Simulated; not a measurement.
# Phonons of TiS2 (P-3m1) against volume

Aim: how do the optical modes of TiS2 (P-3m1) move with volume?

Method: DFT PBE+D3(BJ), scalar-relativistic, plane waves, PAW; PAW set soft_1.

The experiments to compare with:

For TiS2, 1T, CdI2-type (bulk crystal), “Crystal growth, characterization and electronic band structure of TiSeS” (2022, arxiv:2210.12799) quotes earlier work: lattice constant a (a, experimental database value) 3.407 Å [Experimental value from Springer Materials database; temperature and sample not stated]; lattice constant c (c, experimental database value) 5.695 Å [Experimental value from Springer Materials database; temperature and sample not stated].

Report form: the programs' logs are mostly left out.

The database entry behind the starting cell is an old determination (1949), so it need not match the best structure at ambient conditions.

### 1. Set-up

It takes space group P-3m1 (No. 164, trigonal). Conventional cell: a = 3.412 Å, b = 3.412 Å, c = 5.695 Å, α = 90.00°, β = 90.00°, γ = 120.00°. Nearest to S lie 3 Ti at 2.43 Å. Ti has 6 S at 2.43 Å nearest. Farther neighbours and most contacts between anions are not listed.

### 2. Bringing the structure to rest

The cell and atoms are relaxed, since residual forces and stress would shift the frequencies.

Input file input.yaml:

```yaml
crystal:
  lattice:
    - [3.412, 0.0, 0.0]
    - [-1.706, 2.9548786777, 0.0]
    - [0.0, 0.0, 5.695]
  atoms:
    - { symbol: S, position: [0.33333333, 0.66666667, 0.25] }
    - { symbol: S, position: [0.66666667, 0.33333333, 0.75] }
    - { symbol: Ti, position: [0.0, 0.0, 0.0] }
kpoints:
  mp_grid: { grid: [15, 15, 8] }
hamiltonian:
  xc: pbe
  dispersion: d3bj
  pseudopotentials: { kind: paw, paw: { folder: soft_1 } }
scf:
  occupations: { method: gaussian, width: 0.1 }
output:
  forces: true
  stress: true
  eigenvalues: true
  write_density: true
  write_potential: true
  elf: true
  volumetric_format: npy
relax:
  adjacent_minimum: "off"
  f_tol: 0.005
  max_steps: 80
  cell: { stress_tol: 0.05 }
```

Started as:

```
$ dft run input.yaml --threads 4 --pin off --max-ram 10240MiB --backend cpu --events-out ev --progress --plain --runs-dir out
```

Run time: 16 s. Hardware: 4 threads of Intel Xeon at 2.70GHz, shared host; peak memory 0.53 GiB; 57 s of CPU time.

The steps of the relaxation:

| step | energy less that of the first step (eV) | largest force component (eV/Å) | pressure (GPa) | volume (Å³) |
| --- | --- | --- | --- | --- |
| 1 | 0.0000 | 0.1301 | -2.91 | 57.42 |
| 2 | -0.0180 | 0.2388 | -0.13 | 53.11 |
| 3 | -0.0253 | 0.0434 | 0.16 | 54.26 |
| 4 | -0.0259 | 0.0027 | -0.03 | 54.04 |
| 5 | -0.0259 | 0.0003 | 0.00 | 53.99 |
| 6* | -0.0252 | 0.0000 | 0.01 | 53.99 |

Relaxation steps marked * repeat the geometry before them on a plane-wave basis chosen anew for their cell, so energy and pressure can jump there.

The run keeps the 12 symmetry operations that it works with, so distortions that break them were not tested.

| conventional cell, symmetrised | before | after | change |
| --- | --- | --- | --- |
| a (Å) | 3.412 | 3.360 | -1.5 % |
| b (Å) | 3.412 | 3.360 | -1.5 % |
| c (Å) | 5.695 | 5.520 | -3.1 % |
| volume (Å³/atom) | 19.14 | 18.00 | -6.0 % |

The atoms that moved most (Å, as changes of fractional coordinates times the final cell):

| atom | dx | dy | dz | length |
| --- | --- | --- | --- | --- |
| S1 | 0.000 | 0.000 | 0.048 | 0.048 |
| S2 | 0.000 | 0.000 | -0.048 | 0.048 |

Final coordinates:

```xyz
3
Lattice="3.3604 0.0000 0.0000 -1.6802 2.9102 0.0000 0.0000 0.0000 5.5204" Properties=species:S:1:pos:R:3 pbc="T T T"
S     0.0000    1.9401    1.4280
S     1.6802    0.9701    4.0925
Ti    0.0000    0.0000    0.0000
```

This step gave:

| Property | Result |
| --- | --- |
| pressure | 0.009447 GPa |
| volume per atom | 18.00 Å³ |
| gap on the k-mesh | 0 eV |

Valence density in the ac plane at fractional y = 0.333, with atoms of S within 0.2 Å of it. It is the smooth field of the valence electrons, not physical close to the nuclei.

Values in e/Å³, 22 rows by 14 columns, each cell a mean:
```
0.3 0.3 0.3 0.3 0.3 0.2 0.3 0.3 0.3 0.3 0.3 0.3 0.3 0.2
0.3 0.2 0.2 0.2 0.2 0.3 0.4 0.5 0.6 0.6 0.6 0.5 0.4 0.3
0.3 0.2 0.2 0.2 0.2 0.4 0.6 0.8 0.9 1.0 1.0 0.9 0.7 0.5
0.3 0.2 0.2 0.2 0.3 0.5 0.8 1.0 1.1 1.0 1.0 1.1 0.9 0.6
0.4 0.2 0.1 0.2 0.3 0.5 0.9 1.1 0.9 0.5 0.6 1.0 1.0 0.7
0.3 0.2 0.1 0.1 0.2 0.5 0.9 1.1 0.8 0.3 0.5 1.0 1.0 0.7
0.3 0.1 0.1 0.1 0.2 0.4 0.8 1.0 1.0 0.8 0.9 1.0 0.9 0.6
0.2 0.1 0.1 0.1 0.1 0.3 0.5 0.8 1.0 1.1 1.1 1.0 0.7 0.4
0.1 0.1 0.1 0.1 0.1 0.2 0.3 0.5 0.7 0.8 0.8 0.6 0.4 0.2
0.1 0.1 0.0 0.0 0.1 0.1 0.2 0.3 0.4 0.4 0.4 0.3 0.2 0.1
0.1 0.1 0.1 0.1 0.1 0.1 0.1 0.1 0.2 0.2 0.2 0.1 0.1 0.1
0.1 0.1 0.1 0.1 0.1 0.1 0.1 0.1 0.1 0.1 0.1 0.1 0.1 0.1
0.1 0.2 0.2 0.2 0.1 0.1 0.1 0.1 0.0 0.0 0.0 0.1 0.1 0.1
0.2 0.3 0.3 0.3 0.2 0.2 0.1 0.1 0.0 0.0 0.0 0.1 0.1 0.1
0.3 0.4 0.4 0.4 0.3 0.2 0.1 0.1 0.1 0.0 0.0 0.1 0.1 0.2
0.4 0.5 0.6 0.6 0.4 0.3 0.2 0.1 0.1 0.1 0.1 0.1 0.1 0.2
0.4 0.5 0.6 0.6 0.5 0.3 0.2 0.1 0.1 0.1 0.1 0.1 0.2 0.2
0.4 0.5 0.6 0.6 0.5 0.3 0.2 0.1 0.1 0.1 0.1 0.1 0.2 0.2
0.3 0.4 0.5 0.5 0.4 0.3 0.2 0.1 0.1 0.1 0.1 0.1 0.1 0.2
0.3 0.4 0.5 0.4 0.3 0.2 0.2 0.1 0.1 0.1 0.1 0.1 0.1 0.2
0.3 0.4 0.4 0.4 0.3 0.2 0.2 0.1 0.1 0.1 0.1 0.1 0.1 0.2
0.3 0.4 0.4 0.4 0.3 0.2 0.2 0.2 0.2 0.2 0.2 0.2 0.2 0.2
```
Columns run along a (3.4 Å), rows up along c (5.5 Å). Atoms in or near the plane, at fractional coordinates: S at (0.67, 0.74).

Electrostatic potential energy in the ac plane at fractional y = 0.333, with atoms of S within 0.2 Å of it. With pseudopotentials it is smooth inside the atoms' cores, unlike the true potential.

Ten even steps from '_' (-33 eV) to '@' (13 eV), each cell a mean:
```
####******##%%%%%%%%%%%%%%%%%%%%%%
%%########%%%%%%%%%%########%%%%%%
%%%%%%%%%%%%%%%%##++--::--==**##%%
%%%%%%%%%%%%%%##++..________::**%%
%%@@@@@@@@@@%%**::____....____--##
%%@@@@@@@@@@%%**::____::::____--##
@@@@@@@@@@@@%%##--____________==##
@@@@@@@@@@@@@@%%**--..____..==##%%
@@@@@@@@@@@@@@@@%%##**++++**##%%@@
@@@@@@@@@@@@@@@@@@@@%%%%%%%%@@@@@@
@@@@@@@@@@@@@@@@@@@@@@@@@@@@@@@@@@
@@@@@@@@@@@@@@@@@@@@@@@@@@@@@@@@@@
@@@@@@@@@@@@@@@@@@@@@@@@@@@@@@@@@@
@@@@@@@@@@@@@@@@@@@@@@@@@@@@@@@@@@
@@%%%%%%%%%%@@@@@@@@@@@@@@@@@@@@@@
%%%%######%%%%@@@@@@@@@@@@@@@@@@@@
%%%%######%%%%@@@@@@@@@@@@@@@@@@@@
%%%%####%%%%%%@@@@@@@@@@@@@@@@@@@@
%%%%%%##%%%%%%@@@@@@@@@@@@@@@@@@%%
%%########%%%%%%@@@@@@@@@@@@@@@@%%
####******##%%%%@@@@@@@@@@@@@@%%%%
##********##%%%%%%@@@@@@@@@@@@%%%%
```
Columns run along a (3.4 Å; values clipped at the 3rd and 97th percentile), rows up along c (5.5 Å). Atoms in or near the plane, at fractional coordinates: S at (0.67, 0.74).

ELF in the ac plane at fractional y = 0.333, with atoms of S within 0.2 Å of it. It is the smooth field of the valence electrons, not physical close to the nuclei.

Ten even steps from '0' (0.01) to '9' (0.91), each cell a mean:
```
10100012466776542
21000125788888764
42001257888788887
74112579985346898
85213689861002799
85213689850002799
74112589974225899
63001479999889998
41000257999999987
10000024689999863
00000001246665421
12333210001111000
35666431000000001
67888753100000014
78998864210000135
88999875310000146
88999875310000246
78888775310000246
55665554210001124
23333222111111112
11121111111111111
01111001233443211
```
Columns run along a (3.4 Å), rows up along c (5.5 Å). Atoms in or near the plane, at fractional coordinates: S at (0.67, 0.74).

In this step the volume went from 19.14 to 18.00 Å³/atom.

### 3. Tight relaxation

Phonons need small forces and stress, so the relaxation is finished with tight tolerances on 15×15×8 k points.

input.yaml, the sections that differ from step 2:

```yaml
crystal:
  lattice:
    - [3.3603863725, 0.0, 0.0]
    - [-1.6801931862, 2.9101799651, 0.0]
    - [0.0, 0.0, 5.5204162119]
  atoms:
    - { symbol: S, position: [0.3333333333, 0.6666666667, 0.2586673041] }
    - { symbol: S, position: [0.6666666667, 0.3333333333, 0.7413326959] }
    - { symbol: Ti, position: [0.0, 0.0, 0.0] }
scf:
  occupations: { method: methfessel_paxton, width: 0.2 }
output:
  forces: true
  stress: true
  eigenvalues: true
relax:
  adjacent_minimum: "off"
  f_tol: 0.001
  max_steps: 60
  cell: { stress_tol: 0.01 }
# kpoints, hamiltonian: as in step 2
```

The job ended after 9.6 s (4 threads; peak memory 0.51 GiB; 34 s of CPU time).

Little changed from the start: no atom moved by 0.005 Å and no cell edge by 0.1 %.

Numbers from this step:

```
pressure        : 0.001986 GPa
volume per atom : 18.01 Å³
```

The largest force component left is 0.32 meV/Å and the pressure is 0.002 GPa, within the tolerances set. The cell now holds 18.01 Å³/atom.

### 4. Zone-centre response at rest

Phonons follow from the second derivative of the energy, found here by linear response.

The modes at rest are the reference of the series.

input.yaml, the sections that differ from step 3:

```yaml
crystal:
  lattice:
    - [3.3605581282, 0.0, 0.0]
    - [-1.6802790641, 2.9103287099, 0.0]
    - [0.0, 0.0, 5.5231437329]
  atoms:
    - { symbol: S, position: [0.3333333333, 0.6666666667, 0.2585193896] }
    - { symbol: S, position: [0.6666666667, 0.3333333333, 0.7414806104] }
    - { symbol: Ti, position: [0.0, 0.0, 0.0] }
output:
  eigenvalues: true
phonons:
  method: dfpt
# kpoints, hamiltonian, scf: as in step 3
# relax: removed
```

The job ended after 46 s (4 threads; peak memory 1.5 GiB; 2.7 min of CPU time).

This step gave:

```
sum-rule residual before enforcement                    : 3.69e-5 eV/Å²
point group                                             : -3m
highest optical mode at the zone centre (no LO-TO term) : 380.4 cm⁻¹
lowest optical zone-centre mode                         : 168.0 cm⁻¹
```

Patterns of degenerate modes are one choice out of their space. Modes at Γ, with each element's share of the kinetic energy:

| mode | frequency (cm⁻¹) | symmetry | S % | Ti % |
| --- | --- | --- | --- | --- |
| 1 | 0.0 | acoustic | 57 | 43 |
| 2 | 0.0 | acoustic | 57 | 43 |
| 3 | 0.0 | acoustic | 57 | 43 |
| 4 | 168.0 | Eu | 43 | 57 |
| 5 | 168.0 | Eu | 43 | 57 |
| 6 | 243.1 | Eg | 100 | 0 |
| 7 | 243.1 | Eg | 100 | 0 |
| 8 | 341.9 | A1g | 100 | 0 |
| 9 | 380.4 | A2u | 43 | 57 |

Displacements in mode 4 (168.0 cm⁻¹), the largest set to 1:
```
S1   0.08 -0.75  0.00
S2   0.08 -0.75  0.00
Ti3 -0.11  1.00  0.00
```

Displacements in mode 9 (380.4 cm⁻¹), the largest set to 1:
```
S1   0.00  0.00 -0.75
S2   0.00  0.00 -0.75
Ti3  0.00  0.00  1.00
```

Before it was imposed, the acoustic sum rule was missed by 3.7e-5 eV/Å². Small misses are needed for a sound result but don't prove that mesh and cutoff are converged. The lowest optical mode is real, 168 cm⁻¹.

### 5. Relaxation of a member: 1.06 times the volume at rest

The cell is set to 1.06 times the volume at rest, and shape and atoms relax at that volume.

input.yaml, the sections that differ from step 4:

```yaml
crystal:
  lattice:
    - [3.4026620304, 0.0, 0.0]
    - [-1.7013310152, 2.9467917589, 0.0]
    - [0.0, 0.0, 5.7105429791]
  atoms:
    - { symbol: S, position: [0.3333333333, 0.6666666667, 0.2511275137] }
    - { symbol: S, position: [0.6666666667, 0.3333333333, 0.7488724863] }
    - { symbol: Ti, position: [0.0, 0.0, 0.0] }
output:
  forces: true
  stress: true
  eigenvalues: true
relax:
  adjacent_minimum: "off"
  f_tol: 0.001
  max_steps: 60
  cell: { stress_tol: 0.01, fix: [volume] }
# kpoints, hamiltonian, scf: as in step 4
# phonons: removed
```

Elapsed: 13 s, on 4 threads; peak memory 0.52 GiB.

Relaxation path:

| step | energy less that of the first step (eV) | largest force component (eV/Å) | pressure (GPa) | volume (Å³) |
| --- | --- | --- | --- | --- |
| 1 | 0.0000 | 0.2117 | -3.05 | 57.26 |
| 2 | -0.0044 | 0.0455 | -1.55 | 57.26 |
| 3 | -0.0047 | 0.0002 | -1.66 | 57.26 |
| 4* | -0.0047 | 0.0001 | -1.66 | 57.26 |

Relaxation steps marked * repeat the geometry before them on a plane-wave basis chosen anew for their cell, so energy and pressure can jump there.

The run keeps the 12 symmetry operations that it works with, so distortions that break them were not tested.

| conventional cell, symmetrised | before | after | change |
| --- | --- | --- | --- |
| a (Å) | 3.403 | 3.389 | -0.4 % |
| b (Å) | 3.403 | 3.389 | -0.4 % |
| c (Å) | 5.711 | 5.758 | +0.8 % |
| volume (Å³/atom) | 19.09 | 19.09 | -0.0 % |

The atoms that moved most (Å, as changes of fractional coordinates times the final cell):

| atom | dx | dy | dz | length |
| --- | --- | --- | --- | --- |
| S1 | 0.000 | 0.000 | -0.022 | 0.022 |
| S2 | 0.000 | 0.000 | 0.022 | 0.022 |

Final coordinates:

```xyz
3
Lattice="3.3888 0.0000 0.0000 -1.6944 2.9347 0.0000 0.0000 0.0000 5.7575" Properties=species:S:1:pos:R:3 pbc="T T T"
S     0.0000    1.9565    1.4239
S     1.6944    0.9782    4.3336
Ti    0.0000    0.0000    0.0000
```

Numbers from this step:

- pressure: -1.662 GPa
- volume per atom: 19.09 Å³

The largest force component left is 0.13 meV/Å, at a pressure of -1.66 GPa.

### 6. Zone-centre modes of the member: 1.06 times the volume at rest

The zone-centre modes follow for 1.06 times the volume at rest.

input.yaml, the sections that differ from step 5:

```yaml
crystal:
  lattice:
    - [3.3887531053, 0.0, 0.0]
    - [-1.6943765527, 2.9347462764, 0.0]
    - [0.0, 0.0, 5.7575163141]
  atoms:
    - { symbol: S, position: [0.3333333333, 0.6666666667, 0.2473200781] }
    - { symbol: S, position: [0.6666666667, 0.3333333333, 0.7526799219] }
    - { symbol: Ti, position: [0.0, 0.0, 0.0] }
output:
  eigenvalues: true
phonons:
  method: dfpt
# kpoints, hamiltonian, scf: as in step 5
# relax: removed
```

Run time: 54 s. Hardware: 4 threads; peak memory 1.6 GiB.

This step gave:

| Item | Value |
| --- | --- |
| sum-rule residual before enforcement | 4.15e-5 eV/Å² |
| highest optical mode at the zone centre (no LO-TO term) | 364.4 cm⁻¹ |
| lowest optical zone-centre mode | 146.2 cm⁻¹ |

Patterns of degenerate modes are one choice out of their space. Modes at Γ, with each element's share of the kinetic energy:

| mode | frequency (cm⁻¹) | symmetry | S % | Ti % |
| --- | --- | --- | --- | --- |
| 1 | 0.0 | acoustic | 57 | 43 |
| 2 | 0.0 | acoustic | 57 | 43 |
| 3 | 0.0 | acoustic | 57 | 43 |
| 4 | 146.2 | Eu | 43 | 57 |
| 5 | 146.2 | Eu | 43 | 57 |
| 6 | 238.3 | Eg | 100 | 0 |
| 7 | 238.3 | Eg | 100 | 0 |
| 8 | 330.6 | A1g | 100 | 0 |
| 9 | 364.4 | A2u | 43 | 57 |

The lowest optical mode is real, 146 cm⁻¹, and the highest lies at 364.4 cm⁻¹.

For the highest optical mode at the zone centre (no LO-TO term), step 4 gave 380 cm⁻¹; this run, with volume ratio 1.06, gives 364 cm⁻¹ (-4 %).

### 7. Relaxation of a member: 0.9 times the volume at rest

The cell is set to 0.9 times the volume at rest, and shape and atoms relax at that volume.

input.yaml, the sections that differ from step 6:

```yaml
crystal:
  lattice:
    - [3.2705602968, 0.0, 0.0]
    - [-1.6352801484, 2.8323883017, 0.0]
    - [0.0, 0.0, 5.2481635173]
  atoms:
    - { symbol: S, position: [0.3333333333, 0.6666666667, 0.2720373067] }
    - { symbol: S, position: [0.6666666667, 0.3333333333, 0.7279626933] }
    - { symbol: Ti, position: [0.0, 0.0, 0.0] }
output:
  forces: true
  stress: true
  eigenvalues: true
relax:
  adjacent_minimum: "off"
  f_tol: 0.001
  max_steps: 60
  cell: { stress_tol: 0.01, fix: [volume] }
# kpoints, hamiltonian, scf: as in step 6
# phonons: removed
```

The job ended after 12 s (4 threads; peak memory 0.5 GiB; 41 s of CPU time).

(Continued in part 2 of 2.)

[Logs are printed without paths, hosts, clocks, repeated set-up lines and the standing remarks that a program may print on its own settings, such as how far it seeks lower states.]

[Hosts, paths, dates, database ids (printed as entryN), source tags and the programs' standing remarks are cut or masked in the printed files.]
